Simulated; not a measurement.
## PPbS3 (P2_1/c): a sound gap and some common mistakes

How do typical input mistakes show in the output? The test case is PPbS3 (P2_1/c).

Method: DFT, LDA, plane waves, PAW.

In doubt: too few empty bands were carried (step 3), so the values of those runs are not to be relied on.

### 1. The starting structure

It takes space group P2_1/c (No. 14, monoclinic). The conventional cell has a = 6.720 Å, b = 7.542 Å, c = 11.402 Å, α = 90.00°, β = 124.42°, γ = 90.00°. Nearest to P lie 3 S at 2.02 to 2.03 Å and 1 P at 2.23 Å. Nearest to Pb lie 8 S at 3.01 to 3.22 Å. S has 1 P at 2.02 Å and 3 Pb at 3.13 to 3.22 Å nearest. S has 1 P at 2.03 Å and 3 Pb at 3.05 to 3.19 Å nearest. S has 1 P at 2.02 Å and 2 Pb at 3.01 to 3.04 Å nearest. Farther neighbours and most contacts between anions are not listed.

The cell and positions are those that the Materials Project relaxed with its own functionals (PBE, PBE+U or r2SCAN), kept fixed. Spin-orbit coupling is left out unless a step names it. The default PAW set here is soft_2. Its files were made with PBE.

### 2. The sound run: LDA bands

The cheap functional maps the bands first; the places of the edges decide which points the dearer methods must see.

input.yaml

```yaml
crystal:
  lattice:
    - [6.7201288317, 0.0, 0.0]
    - [0.0, 7.54168117, 0.0]
    - [-6.4445218151, 0.0, 9.405765524]
  atoms:
    - { symbol: P, position: [0.37214592, 0.39146235, 0.93454498] }
    - { symbol: P, position: [0.37214592, 0.10853765, 0.43454498] }
    - { symbol: P, position: [0.62785408, 0.60853765, 0.06545502] }
    - { symbol: P, position: [0.62785408, 0.89146235, 0.56545502] }
    - { symbol: Pb, position: [0.28345885, 0.87921129, 0.74889523] }
    - { symbol: Pb, position: [0.71654115, 0.37921129, 0.75110477] }
    - { symbol: Pb, position: [0.71654115, 0.12078871, 0.25110477] }
    - { symbol: Pb, position: [0.28345885, 0.62078871, 0.24889523] }
    - { symbol: S, position: [0.77680233, 0.80977658, 0.46243223] }
    - { symbol: S, position: [0.41051231, 0.79992893, 0.05934958] }
    - { symbol: S, position: [0.41051231, 0.70007107, 0.55934958] }
    - { symbol: S, position: [0.22319767, 0.30977658, 0.03756777] }
    - { symbol: S, position: [0.1348319, 0.49586517, 0.74069272] }
    - { symbol: S, position: [0.1348319, 0.00413483, 0.24069272] }
    - { symbol: S, position: [0.58948769, 0.20007107, 0.94065042] }
    - { symbol: S, position: [0.22319767, 0.19022342, 0.53756777] }
    - { symbol: S, position: [0.8651681, 0.50413483, 0.25930728] }
    - { symbol: S, position: [0.58948769, 0.29992893, 0.44065042] }
    - { symbol: S, position: [0.8651681, 0.99586517, 0.75930728] }
    - { symbol: S, position: [0.77680233, 0.69022342, 0.96243223] }
kpoints:
  mp_grid: { grid: [4, 4, 4] }
  band_path:
    path:
      - [0.0, 0.0, 0.0]
      - [0.0, 0.5, 0.0]
      - [0.0, 0.5, 0.5]
      - [0.0, 0.0, 0.5]
      - [0.0, 0.0, 0.0]
      - [-0.5, 0.0, 0.5]
      - [-0.5, 0.5, 0.5]
      - [0.0, 0.5, 0.0]
      - [-0.5, 0.5, 0.0]
      - [-0.5, 0.0, 0.0]
      - [0.0, 0.0, 0.0]
    npoints: 10
hamiltonian:
  xc: lda
scf:
  occupations: { method: fermi_dirac, width: 0.02 }
  n_extra_bands: 10
output:
  eigenvalues: true
```

Started as:

```sh
$ dft run input.yaml --threads 24 --pin off --max-ram 82944MiB --backend cuda --events-out ev --progress --plain --runs-dir out --devices 1 --max-vram 78GiB
```

Numbers of over 12 decimals in the logs are rounded to 6 here.

What it wrote:

```text
scf.n_extra_bands = 10 over 74 filled bands (N_el = 148.0): the run solves 84 bands
GPUs: using 1 of 1 available (devices: 1).
Engine: dft, aarch64-unknown-linux-gnu
Pseudopotentials: kind: paw
Pseudopotential: P, paw, valence charge 5, recommended cutoff 420 eV (normal), P.paw
Pseudopotential: Pb, paw, valence charge 14, recommended cutoff 420 eV (normal), Pb.paw
Pseudopotential: S, paw, valence charge 6, recommended cutoff 420 eV (normal), S.paw
Functional definition: SPW92
  exchange = slater_x
  correlation = pw_c
device memory: the entry about to start is reckoned to put 10.4 GiB on a device that reports 163.0 GiB free (of which the cap on the GPU budget leaves the run 78.0 GiB)
GPU FFT provider: cuFFT
GPU libraries: cuBLAS 13.8.1, cuFFT 12.4.0, cuSOLVER 12.3.2
GPU matrix products: emulated (plane waves: as basis.precision tells), large ones in fixed point in workspaces of 1.00 GiB
Crystal: 20 atoms, lattice volume = 476.694 Å³
Basis set: ecut = 420 eV, 9317 PW (Γ)
Bands: 84, of which v1, the nominal top of the filled ones, is band 74 counted from 1 (73 counted from 0)
Symmetry: 4 space group operations
Space group: P21/c (ITA 14), of the structure as read, at distance tolerance 7.8e-5 Å
k-points: 30 of 64
Non-local potential: P, projectors of the file, l = 0: 2, l = 1: 2, l = 2: 2
Non-local potential: Pb, projectors of the file, l = 0: 2, l = 1: 2, l = 2: 2, l = 3: 2
Non-local potential: S, projectors of the file, l = 0: 2, l = 1: 2, l = 2: 2
PAW form: soft (Blöchl's): semilocal exchange-correlation on the pseudo side does not see the compensation charge
PAW frozen core: P, regenerated for the run's functional, and the local potential with it (the file was generated under x = pbe(κ = 0.804, μ = 0.219515), c = pbe(β = 0.066725))
PAW frozen core: Pb, regenerated for the run's functional, and the local potential with it (the file was generated under x = pbe(κ = 0.804, μ = 0.219515), c = pbe(β = 0.066725))
PAW frozen core: S, regenerated for the run's functional, and the local potential with it (the file was generated under x = pbe(κ = 0.804, μ = 0.219515), c = pbe(β = 0.066725))
PAW one-centre angular grid: P, 110 points (default); XC on 64 Gauss nodes
PAW one-centre angular grid: Pb, 590 points (default); XC on 64 Gauss nodes
PAW one-centre angular grid: S, 110 points (default); XC on 64 Gauss nodes
Initial density: superposition of atomic densities (neutral atoms: chi_scale 0, normalization atom), corrected by the library's trained network
Initial wavefunctions: pseudopotential atomic-orbital guess
GPU buffer pool allocated for 194400 grid points (all kernels)
GPU transforms: local potential and band sums: pruned to the plane-wave sphere, on 45×54×80
Functional: x = slater, c = lda
SCF iter   1: F=—  HF=-59756.084581 eV  |F-HF|=—  |Δ(HF+E_count)|=         —  Δρ=5.91e-3  dr2=1.98e-1  ethr=1.77e-3  ⟨swp⟩=9.5  Hψ=12708  notcnv=0
preconditioner: auto → Resta (q_TF=auto, 2.245 Å⁻¹)  ε∞=4.3  [insulator: Δε(μ)=2.037 eV  Ē_g=11.427 eV  σ=0.020 eV  W_gap=1.00  n_scr=94 (ndim 8)  ℏωp=20.7 eV  f_vac=0.012  D(μ)=0.00/eV (n_scr^D=0)  ε∞_Penn≈4.3]
SCF iter   2: F=—  HF=-59756.035558 eV  |F-HF|=—  |Δ(HF+E_count)|=   4.90e-2  Δρ=2.89e-3  dr2=3.65e-2  ethr=1.34e-4  ⟨swp⟩=2.8  Hψ=4285  notcnv=0  defer=120
SCF iter   3: F=—  HF=-59756.025947 eV  |F-HF|=—  |Δ(HF+E_count)|=   9.61e-3  Δρ=6.65e-4  dr2=2.22e-3  ethr=2.46e-5  ⟨swp⟩=3.9  Hψ=4968  notcnv=0  defer=120
SCF iter   4: F=—  HF=-59756.025590 eV  |F-HF|=—  |Δ(HF+E_count)|=   3.57e-4  Δρ=1.43e-4  dr2=1.13e-4  ethr=1.50e-6  ⟨swp⟩=2.2  Hψ=3863  notcnv=0  defer=120
SCF iter   5: F=—  HF=-59756.025629 eV  |F-HF|=—  |Δ(HF+E_count)|=   3.93e-5  Δρ=4.60e-5  dr2=1.69e-5  ethr=7.66e-8  ⟨swp⟩=2.8  Hψ=5587  notcnv=0  defer=120
SCF iter   6: F=—  HF=-59756.025629 eV  |F-HF|=—  |Δ(HF+E_count)|=   9.63e-7  Δρ=1.55e-5  dr2=2.01e-6  ethr=1.14e-8  ⟨swp⟩=2.0  Hψ=4686  notcnv=0  defer=120
SCF iter   7: F=—  HF=-59756.025628 eV  |F-HF|=—  |Δ(HF+E_count)|=   2.96e-7  Δρ=4.80e-6  dr2=1.61e-7  ethr=1.36e-9  ⟨swp⟩=3.0  Hψ=5648  notcnv=0  defer=120
SCF iter   8: F=-59756.025628 eV  HF=-59756.025628 eV  |F-HF|=1.53e-8  |Δ(HF+E_count)|=   7.25e-9  Δρ=1.42e-6  dr2=2.07e-8  ethr=6.76e-11  ⟨swp⟩=12.2  Hψ=8433  notcnv=0
SCF 1 converged in 8 iterations: F = -59756.025628 eV  dr2 = 2.07e-8
[...]
concurrent solve slots: 21 of 24 are kept, ahead of what memory takes: no pass of the eigensolver takes more rounds on 21
device memory: the entry about to start is reckoned to put 16.2 GiB on a device that reports 162.8 GiB free (of which the cap on the GPU budget leaves the run 78.0 GiB)
NSCF: frozen V_eff on 101 k-points
SCF converged after 8 iterations
Free energy (F): -59756.025628 eV
Harris-Foulkes:  -59756.025628 eV  (|F-HF|=1.53e-8)
Internal energy: -59756.025628 eV  (E = F + TS)
E sigma→0 (E₀):  -59756.025628 eV
Fermi energy:    6.315292 eV
--- Per-component energies (eV) ---
  E_band       = -444.581208
  E_kinetic    = 2723.293367
  E_local      = -7134.938483  (includes V_loc(G=0)·N_el)
  E_nonlocal   = 1908.322977
  E_hartree    = 2658.699072
  E_xc         = -2278.615580
  E_vxc        = -1832.661940  (∫ρ·V_xc dr)
  E_paw        = -49384.349176  (= ΣΔE_a)
  E_vpaw       = -1426.000659  (= ΣTr[D̂ρ^β])
  E_aug_tail   = 0.000218  (compensation charges beyond the density's cutoff)
  E_ewald      = -8250.434945
  E_core_change = 1.996922  (= ΣΔE_core)
  E_smearing   = -0.000000  (= −TS)
  E_closure    = -0.000000  (closes the sum)
  Σ components = -59756.025628   (vs F -59756.025628, Δ=0.00e0)
--- Band table (eV; the first three rows and the last of 30) ---
  k-point 0: bands = [... 70 lower, 5.0783, 5.0808, 5.1245, 5.1723, 7.6203, 7.8549, 8.1589, 8.2430, ... 6 higher]
  k-point 1: bands = [... 70 lower, 4.9056, 5.0569, 5.1648, 5.1943, 7.7709, 8.0017, 8.1927, 8.2940, ... 6 higher]
  k-point 2: bands = [... 70 lower, 4.9967, 4.9967, 5.1328, 5.1328, 8.0422, 8.0422, 8.2294, 8.2294, ... 6 higher]
  k-point 29: bands = [... 70 lower, 4.9097, 4.9097, 5.1801, 5.1801, 8.0917, 8.0917, 8.4356, 8.4356, ... 6 higher]
```

Elapsed: 3.8 s, on 1 × NVIDIA GB200 (shared by 2 runs) with 24 threads of Arm Neoverse V2, shared host; peak memory 1.2 GiB.

This step gave:

| Property | Result |
| --- | --- |
| filled bands | 74 |
| gap | 2.071 eV |
| valence top at | k = (-0.150, 0.000, 0.150) |
| conduction bottom at | k = (-0.500, 0.300, 0.000) |
| least direct gap | 2.219 eV |

The gap is indirect, with the least direct gap 0.15 eV higher.

### 3. Faulty input 1

input.yaml, as its differences from that of step 2:

```diff
@@ -34,10 +34,10 @@
       - [0.0, 0.0, 0.5]
-      - [0.0, 0.0, 0.0]
       - [-0.5, 0.0, 0.5]
       - [-0.5, 0.5, 0.5]
-      - [0.0, 0.5, 0.0]
       - [-0.5, 0.5, 0.0]
       - [-0.5, 0.0, 0.0]
-      - [0.0, 0.0, 0.0]
-    npoints: 10
+      - [-0.15, 0.0, 0.15]
+      - [-0.5, 0.3, 0.0]
+      - [-0.5, 0.35, 0.0]
+    npoints: 1
 hamiltonian:
@@ -45,4 +45,4 @@
 scf:
-  occupations: { method: fermi_dirac, width: 0.02 }
-  n_extra_bands: 10
+  occupations: { method: fermi_dirac, width: 1.5 }
+  n_extra_bands: 48
 output:
```

What it wrote:

```text
[...]
GPUs: using 1 of 1 available (devices: 1).
[...]
GPU FFT provider: cuFFT
GPU libraries: cuBLAS 13.8.1, cuFFT 12.4.0, cuSOLVER 12.3.2
[...]
Crystal: 20 atoms, lattice volume = 476.694 Å³
Basis set: ecut = 420 eV, 9317 PW (Γ)
Bands: 122, of which v1, the nominal top of the filled ones, is band 74 counted from 1 (73 counted from 0)
[... 1 set-up line left out ...]
[...]
k-points: 30 of 64
[...]
GPU buffer pool allocated for 194400 grid points (all kernels)
[...]
SCF iter   1: F=—  HF=-59782.947669 eV  |F-HF|=—  |Δ(HF+E_count)|=         —  Δρ=2.43e-2  dr2=5.24e0  ethr=1.77e-3  ⟨swp⟩=8.8  Hψ=20904  notcnv=0
[...]
SCF iter   9: F=-59781.402362 eV  HF=-59781.402362 eV  |F-HF|=9.76e-9  |Δ(HF+E_count)|=   9.17e-9  Δρ=1.43e-6  dr2=2.51e-8  ethr=6.76e-11  ⟨swp⟩=2.0  Hψ=6083  notcnv=0
WARN: the bands leave out some 2.486e-2 electrons a cell, over the threshold 1e-3 (by scf.eigensolver.empty_state_threshold): the first level above them, at 15.1011 eV, would hold 6.405e-3 of 2 at k-index 0, k = (0.0000, 0.0000, 0.0000) — raise scf.n_extra_bands (try 215 bands in all)
SCF 1 converged in 9 iterations: F = -59781.402362 eV  dr2 = 2.51e-8
[...]
NSCF: frozen V_eff on 11 k-points
SCF converged after 9 iterations
Free energy (F): -59781.402362 eV
[...]
Internal energy: -59716.529744 eV  (E = F + TS)
E sigma→0 (E₀):  -59748.966053 eV
Entropy (-TS):   -64.872618 eV (-3243.631 meV/atom)
Fermi energy:    6.490228 eV
[...]
--- Band table (eV; the first three rows and the last of 30) ---
  k-point 0: bands = [... 70 lower, 4.7415, 4.7527, 4.7960, 4.8529, 7.7151, 7.9385, 8.2339, 8.2717, ... 44 higher]
  k-point 1: bands = [... 70 lower, 4.6166, 4.6921, 4.8425, 4.8705, 7.8970, 8.0725, 8.2641, 8.3411, ... 44 higher]
  k-point 2: bands = [... 70 lower, 4.6593, 4.6593, 4.8091, 4.8091, 8.1365, 8.1365, 8.2740, 8.2740, ... 44 higher]
  k-point 29: bands = [... 70 lower, 4.5992, 4.5992, 4.9199, 4.9199, 8.1580, 8.1580, 8.4516, 8.4516, ... 44 higher]
```

Wall time 3.8 s (1 × NVIDIA GB200 (shared by 2 runs) with 24 threads); peak memory 1.2 GiB; 8.5 s of CPU time.

It printed:

```
Fermi energy     : 6.490 eV
gap              : 2.403 eV
least direct gap : 2.522 eV
```

**Question.** What is the fault?

The run ended normally, though the input holds a fault or crude settings.

The fault: smearing of electronvolts. Such a width moves electrons across the gap and changes the density. The gap by band count reads 2.40 eV against 2.07 eV.

### 4. Faulty input 2

input.yaml, as its differences from that of step 3:

```diff
@@ -27,17 +27,3 @@
 kpoints:
-  mp_grid: { grid: [4, 4, 4] }
-  band_path:
-    path:
-      - [0.0, 0.0, 0.0]
-      - [0.0, 0.5, 0.0]
-      - [0.0, 0.5, 0.5]
-      - [0.0, 0.0, 0.5]
-      - [-0.5, 0.0, 0.5]
-      - [-0.5, 0.5, 0.5]
-      - [-0.5, 0.5, 0.0]
-      - [-0.5, 0.0, 0.0]
-      - [-0.15, 0.0, 0.15]
-      - [-0.5, 0.3, 0.0]
-      - [-0.5, 0.35, 0.0]
-    npoints: 1
+  mp_grid: { grid: [1, 1, 1] }
 hamiltonian:
@@ -45,4 +31,4 @@
 scf:
-  occupations: { method: fermi_dirac, width: 1.5 }
-  n_extra_bands: 48
+  occupations: { method: fermi_dirac, width: 0.02 }
+  n_extra_bands: 10
 output:
```

What it wrote:

```text
[...]
GPUs: using 1 of 1 available (devices: 1).
[...]
GPU FFT provider: cuFFT
GPU libraries: cuBLAS 13.8.1, cuFFT 12.4.0, cuSOLVER 12.3.2
[...]
Crystal: 20 atoms, lattice volume = 476.694 Å³
Basis set: ecut = 420 eV, 9317 PW (Γ)
Bands: 84, of which v1, the nominal top of the filled ones, is band 74 counted from 1 (73 counted from 0)
[... 1 set-up line left out ...]
[...]
k-points: 1
[...]
GPU buffer pool allocated for 194400 grid points (all kernels)
[...]
SCF iter   1: F=—  HF=-59756.043145 eV  |F-HF|=—  |Δ(HF+E_count)|=         —  Δρ=7.20e-3  dr2=3.15e-1  ethr=1.77e-3  ⟨swp⟩=8.0  Hψ=395  notcnv=0
[...]
SCF iter   8: F=-59755.943586 eV  HF=-59755.943586 eV  |F-HF|=3.03e-9  |Δ(HF+E_count)|=   3.72e-8  Δρ=2.14e-6  dr2=2.81e-8  ethr=6.76e-11  ⟨swp⟩=12.0  Hψ=306  notcnv=0
SCF 1 converged in 8 iterations: F = -59755.943586 eV  dr2 = 2.81e-8
[...]
SCF converged after 8 iterations
Free energy (F): -59755.943586 eV
[...]
Internal energy: -59755.943586 eV  (E = F + TS)
E sigma→0 (E₀):  -59755.943586 eV
Fermi energy:    6.392196 eV
[...]
--- Band table (eV) ---
  k-point 0: bands = [... 70 lower, 5.0910, 5.1148, 5.1425, 5.1755, 7.6043, 7.8535, 8.1581, 8.2277, ... 6 higher]
```

The job ended after 1.1 s (1 × NVIDIA GB200 (shared by 2 runs) with 24 threads; peak memory 1 GiB; 1.7 s of CPU time).

It printed:

```
Fermi energy     : 6.392 eV
gap              : 2.429 eV
least direct gap : 2.429 eV
```

What is wrong here?

The run ended normally, though the input holds a fault or crude settings.

The fault: gap read at the zone centre alone. One k point gives a poor density, and only the levels at Γ. The gap by band count reads 2.43 eV against 2.07 eV.

### 5. Faulty input 3

input.yaml, as its differences from that of step 4:

```diff
@@ -27,3 +27,17 @@
 kpoints:
-  mp_grid: { grid: [1, 1, 1] }
+  mp_grid: { grid: [4, 4, 4] }
+  band_path:
+    path:
+      - [0.0, 0.0, 0.0]
+      - [0.0, 0.5, 0.0]
+      - [0.0, 0.5, 0.5]
+      - [0.0, 0.0, 0.5]
+      - [-0.5, 0.0, 0.5]
+      - [-0.5, 0.5, 0.5]
+      - [-0.5, 0.5, 0.0]
+      - [-0.5, 0.0, 0.0]
+      - [-0.15, 0.0, 0.15]
+      - [-0.5, 0.3, 0.0]
+      - [-0.5, 0.35, 0.0]
+    npoints: 1
 hamiltonian:
@@ -31,4 +45,5 @@
 scf:
-  occupations: { method: fermi_dirac, width: 0.02 }
+  occupations: { method: fixed }
   n_extra_bands: 10
+  max_iter: 2
 output:
```

What it wrote:

```text
scf.n_extra_bands = 10 over 74 filled bands (N_el = 148.0): the run solves 84 bands
GPUs: using 1 of 1 available (devices: 1).
[... 8 set-up lines left out ...]
device memory: the entry about to start is reckoned to put 10.4 GiB on a device that reports 163.5 GiB free (of which the cap on the GPU budget leaves the run 78.0 GiB)
GPU FFT provider: cuFFT
GPU libraries: cuBLAS 13.8.1, cuFFT 12.4.0, cuSOLVER 12.3.2
GPU matrix products: emulated (plane waves: as basis.precision tells), large ones in fixed point in workspaces of 1.00 GiB
Crystal: 20 atoms, lattice volume = 476.694 Å³
Basis set: ecut = 420 eV, 9317 PW (Γ)
Bands: 84, of which v1, the nominal top of the filled ones, is band 74 counted from 1 (73 counted from 0)
[... 2 set-up lines left out ...]
k-points: 30 of 64
[... 12 set-up lines left out ...]
GPU buffer pool allocated for 194400 grid points (all kernels)
GPU transforms: local potential and band sums: pruned to the plane-wave sphere, on 45×54×80
[... 1 set-up line left out ...]
SCF iter   1: F=—  HF=-59756.086270 eV  |F-HF|=—  |Δ(HF+E_count)|=         —  Δρ=5.96e-3  dr2=2.00e-1  ethr=1.77e-3  ⟨swp⟩=14.8  Hψ=30889  notcnv=0
preconditioner: auto → Resta (q_TF=auto, 2.245 Å⁻¹)  ε∞=4.3  [insulator: Δε(μ)=2.037 eV  Ē_g=11.427 eV  n_scr=94 (ndim 8)  ℏωp=20.7 eV  f_vac=0.012  ε∞_Penn≈4.3]
SCF iter   2: F=—  HF=-59756.036379 eV  |F-HF|=—  |Δ(HF+E_count)|=   4.99e-2  Δρ=2.84e-3  dr2=3.68e-2  ethr=1.35e-4  ⟨swp⟩=8.1  Hψ=17448  notcnv=0
Error: did not converge after 2 iterations: dr2 = 3.68e-2 (threshold 1.00e-7), under the density mixer `msr1`, which `scf.mixing.algorithm: auto` chose by the deck's other keys (type `scf.mixing.algorithm: msr1` to keep it); at k-index 22, counted from 0 in this SCF's own list of k-points, the highest band that the last eigensolve's fill by count filled, 5.187475 eV, and the lowest that it left empty, 7.385114 eV, la [...]
```

Run time: 1.4 s. Hardware: 1 × NVIDIA GB200 (shared by 2 runs) with 24 threads; peak memory 1.1 GiB.

**Question.** What is wrong here?

The run stopped without converging, so none of its numbers is a property of the system.

The program's message: “Error: did not converge after 2 iterations: dr2 = 3.68e-2 (threshold 1.00e-7), under the density mixer `msr1`, which `scf.mixing.algorithm: auto` chose by the deck's other keys (type `scf.mixing.algor …”

The fault: too few SCF iterations. The loop ends before the density is self-consistent.

### 6. Faulty input 4

input.yaml, as its differences from that of step 5:

```diff
@@ -45,6 +45,7 @@
 scf:
-  occupations: { method: fixed }
+  occupations: { method: fermi_dirac, width: 0.05 }
   n_extra_bands: 10
-  max_iter: 2
+  max_iter: 60
 output:
   eigenvalues: true
+total_charge: 2
```

What it wrote:

```text
[...]
GPUs: using 1 of 1 available (devices: 1).
[...]
GPU FFT provider: cuFFT
GPU libraries: cuBLAS 13.8.1, cuFFT 12.4.0, cuSOLVER 12.3.2
[...]
Crystal: 20 atoms, lattice volume = 476.694 Å³
Basis set: ecut = 420 eV, 9317 PW (Γ)
Bands: 83, of which v1, the nominal top of the filled ones, is band 73 counted from 1 (72 counted from 0)
[... 1 set-up line left out ...]
[...]
k-points: 30 of 64
[...]
GPU buffer pool allocated for 194400 grid points (all kernels)
[...]
SCF iter   1: F=—  HF=-59767.339960 eV  |F-HF|=—  |Δ(HF+E_count)|=         —  Δρ=1.65e-2  dr2=2.50e0  ethr=1.77e-3  ⟨swp⟩=7.7  Hψ=11946  notcnv=0  defer=77
[...]
SCF iter  11: F=-59766.397272 eV  HF=-59766.397272 eV  |F-HF|=4.67e-8  |Δ(HF+E_count)|=   6.46e-8  Δρ=2.13e-6  dr2=5.36e-8  ethr=6.85e-11  ⟨swp⟩=13.1  Hψ=8951  notcnv=0
SCF 1 converged in 11 iterations: F = -59766.397272 eV  dr2 = 5.36e-8
[...]
SCF converged after 11 iterations
Free energy (F): -59766.397272 eV
[...]
Internal energy: -59766.252834 eV  (E = F + TS)
E sigma→0 (E₀):  -59766.325053 eV
Entropy (-TS):   -0.144438 eV (-7.222 meV/atom)
Fermi energy:    5.067332 eV
[...]
--- Band table (eV; the first three rows and the last of 30) ---
  k-point 0: bands = [... 69 lower, 4.6694, 4.9884, 4.9984, 5.0309, 5.0933, 7.6708, 7.8987, 8.1910, ... 6 higher]
  k-point 1: bands = [... 69 lower, 4.7349, 4.8409, 4.9677, 5.0838, 5.1035, 7.8225, 8.0421, 8.2241, ... 6 higher]
  k-point 2: bands = [... 69 lower, 4.7268, 4.9159, 4.9159, 5.0470, 5.0470, 8.0791, 8.0791, 8.2511, ... 6 higher]
  k-point 29: bands = [... 69 lower, 4.4438, 4.8333, 4.8333, 5.1040, 5.1040, 8.1330, 8.1330, 8.4676, ... 6 higher]
```

The job ended after 2.9 s (1 × NVIDIA GB200 (shared by 2 runs) with 24 threads; peak memory 1.2 GiB).

It printed:

| Property | Result |
| --- | --- |
| Fermi energy | 5.067 eV |
| gap | -0.1571 eV |
| least direct gap | 0 eV |

Question: What is wrong here?

The run ended normally, though the input holds a fault or crude settings.

The fault: a charged cell. The added or removed charge fills or empties states, and the cell is no longer the neutral crystal; it is another system. The gap by band count reads -0.16 eV (the bands overlap) against 2.07 eV.

### 7. Outcome

```yaml
sound_run: gap 2.07 eV
smearing_of_electronvolts: converged, gap 2.40 eV
gap_read_at_the_zone_centre_alone: converged, gap 2.43 eV
too_few_scf_iterations: not converged
a_charged_cell: converged, gap -0.16 eV
```

**Reading.** 3 of the 4 faulty inputs ran to the end and printed a gap: a normal exit is no proof of a sound input, and warnings, forces and pressure in the log are worth a look.

[Paths, hosts, dates, memory and timing lines, banners, echoed tables and standing remarks are left out of the program output.]

[Logs are printed without paths, hosts, clocks, repeated set-up lines and the standing remarks that a program may print on its own settings, such as how far it seeks lower states.]

[Runs of the session that timed out or met a known fault of the program may be left out.]

[Cells called generated may have been cut or substituted from an entry of the Crystallography Open Database or the Materials Project.]

[Hosts, paths, dates, database ids (printed as entryN), source tags and the programs' standing remarks are cut or masked in the printed files.]
